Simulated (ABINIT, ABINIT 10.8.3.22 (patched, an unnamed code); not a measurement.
## KF (Carobbiite): changed settings of a GW run in ABINIT

Aim: change inputs of a GW run on KF (Carobbiite) and see what moves.

Method: LDA and many-body steps on it, plane waves, in ABINIT 10.8.3.22 (patched build).

Report form: the programs' logs are mostly left out.

## 1. Starting point

Symmetry: Fm-3m, No. 225, cubic system. Conventional cell: a = 5.344 Å, b = 5.344 Å, c = 5.344 Å, α = 90.00°, β = 90.00°, γ = 90.00°. K has 6 F at 2.67 Å nearest. Nearest to F lie 6 K at 2.67 Å. Farther neighbours and most contacts between anions are not listed.

Coordinates:

```cif
data_structure
_symmetry_space_group_name_H-M 'Fm-3m'
_symmetry_Int_Tables_number 225
_cell_length_a 5.3437
_cell_length_b 5.3437
_cell_length_c 5.3437
_cell_angle_alpha 90.000
_cell_angle_beta 90.000
_cell_angle_gamma 90.000
_cell_volume 152.59
loop_
_atom_site_label
_atom_site_type_symbol
_atom_site_symmetry_multiplicity
_atom_site_Wyckoff_symbol
_atom_site_fract_x
_atom_site_fract_y
_atom_site_fract_z
_atom_site_occupancy
K1 K 4 a 0.00000 0.00000 0.00000 1
F1 F 4 b 0.50000 0.00000 0.00000 1
```

The cell and positions come from the Crystallography Open Database and are kept as given unless a step says otherwise.

## 2. Screening, 4×4×4 mesh, 43 bands, screening to 114.3 eV

This step: ABINIT 10.8.3.22 (patched build); RPA screening on LDA, plane waves, norm-conserving pseudopotentials.

The RPA dielectric matrix is built and inverted for each q.

run.abi

```
acell 3*1.0 Angstrom
rprim 
  -0.000000000000 2.671850000000 2.671850000000
  2.671850000000 -0.000000000000 2.671850000000
  2.671850000000 2.671850000000 0.000000000000
ntypat 2
znucl 19 9
natom 2
typat 1 2
xred 
  0.000000000000 0.000000000000 0.000000000000
  0.500000000000 0.500000000000 0.500000000000
pp_dirpath "pseudos"
pseudos "K.upf, F.upf"
ecut 36
ngkpt 4 4 4
nshiftk 1
shiftk 0 0 0
kptopt 1
chksymbreak 0
istwfk *1
occopt 1
irdwfk 1
optdriver 3
nband 43
ecuteps 4.2
inclvkb 2
awtr 1
symchi 1
indata_prefix "in"
outdata_prefix "out"
tmpdata_prefix "tmp"
```

Run with:

```
$ abinit run.abi > log
```

Wall time 14 s (1 MPI rank of Arm Neoverse V1, shared host); peak memory 0.16 GiB.

Numbers from this step:

- ε∞ with local fields, on this mesh, along the program's q direction: 1.950
- the same without local fields: 2.152
- plasma frequency: 24.05 eV
- plane waves in the screening matrix: 113

Local fields lower ε∞ by 9 %. On a Γ-centred mesh this coarse the value itself is usually too large, while a short band sum pulls it down.

## 3. Base

The self-energy is evaluated for the states that the input lists, and the levels follow from it, in one-shot runs by the linearised quasiparticle equation.

This step: G0W0 on LDA, plane waves, norm-conserving pseudopotentials.

run.abi, as its differences from that of step 2:

```diff
@@ -23,8 +23,15 @@
 irdwfk 1
-optdriver 3
+optdriver 4
 nband 43
+gwcalctyp 0
+ecutsigx 36
+symsigma 1
+nkptgw 1
+kptgw 
+  0.0000000000 0.0000000000 0.0000000000
+bdgw 
+  6 12
 ecuteps 4.2
-inclvkb 2
-awtr 1
-symchi 1
+irdscr 1
+ppmodel 1
 indata_prefix "in"
```

Run with:

```
$ abinit run.abi > log
```

Wall time 4.2 s (1 MPI rank); peak memory 0.18 GiB.

This step gave:

- G0W0 gap on the points computed: 9.829 eV
- starting gap on the mesh: 5.822 eV
- k of the valence top: 0, 0, 0
- k of the conduction bottom: 0, 0, 0
- Z at the valence top: 0.808
- Z at the conduction bottom: 0.896
- least direct G0W0 gap on the computed points: 9.829 eV

The gap on the mesh goes from 5.82 eV to 9.83 eV, a correction of +4.01 eV.

## 4. Scissors in G

run.abi, as its differences from that of step 3:

```diff
@@ -36,2 +36,3 @@
 ppmodel 1
+mbpt_sciss 0.5 eV
 indata_prefix "in"
```

Run with:

```
$ abinit run.abi > log
```

Elapsed: 4.2 s, on 1 MPI rank; peak memory 0.18 GiB.

This step gave:

| Property | Result |
| --- | --- |
| G0W0 gap on the points computed | 9.870 eV |
| starting gap on the mesh | 5.822 eV |
| k of the valence top | 0, 0, 0 |
| k of the conduction bottom | 0, 0, 0 |
| Z at the valence top | 0.809 |
| Z at the conduction bottom | 0.896 |
| least direct G0W0 gap on the computed points | 9.870 eV |

## 5. Contour deformation on a plasmon-pole file

run.abi, as its differences from that of step 4:

```diff
@@ -25,3 +25,3 @@
 nband 43
-gwcalctyp 0
+gwcalctyp 2
 ecutsigx 36
@@ -35,4 +35,2 @@
 irdscr 1
-ppmodel 1
-mbpt_sciss 0.5 eV
 indata_prefix "in"
```

Run with:

```
$ abinit run.abi > log
```

Wall time 2.4 s (1 MPI rank); peak memory 0.18 GiB.

The run stopped with an error after 2.4 s.

The fault put into this input: contour deformation on a plasmon-pole file.

## 6. The runs together

Times are wall times on 1 MPI rank of Arm Neoverse V1, shared host, good to a factor of about two. A run's time includes the screening step that it read.

| run | mesh | bands | screening cutoff (eV) | DFT gap (eV) | gap on the mesh (eV) | direct (eV) | ε∞ used | time |
| --- | --- | --- | --- | --- | --- | --- | --- | --- |
| base | 4×4×4 | 43 | 114.3 | 5.822 | 9.829 | 9.829 | 1.95 | 18 s |
| scissors in G | 4×4×4 | 43 | 114.3 | 5.822 | 9.870 | 9.870 | 1.95 | 18 s |

## 7. Results

* base: 9.829 eV
* scissors in G: 9.870 eV
* known limits: not at the basis limit; coarse k mesh

**Reading.** Scissors in G: +0.041 eV against base (keys changed: mbpt_sciss). Bands and cutoff are finite, so the gap is not at the basis limit. The miss can reach some tenths of an eV and take either sign; the mesh is an error of its own. In the G0W0 runs levels were corrected at 1 k point alone, so a gap called «on the mesh» is the least over those, and an edge elsewhere would be missed. The 4×4×4 mesh is coarse for this cell, which bears on the long-range parts of exchange and screening.

[Paths, hosts, dates, memory and timing lines, banners, echoed tables and standing remarks are left out of the program output.]

[Logs are printed without paths, hosts, clocks, repeated set-up lines and the standing remarks that a program may print on its own settings, such as how far it seeks lower states.]

[Runs of the session that timed out or met a known fault of the program may be left out.]

[Hosts, paths, dates, database ids (printed as entryN), source tags and the programs' standing remarks are cut or masked in the printed files.]

[G0W0 gaps are taken among the corrected bands and points alone; a level outside them can change the order at an edge.]

[Where the unnamed code stands beside ABINIT at settings called matched, ABINIT's density can come from a denser mesh and the files from another edition; pairs whose starting gaps differed by over 0.03 eV were left out, so agreement reads better than it is.]
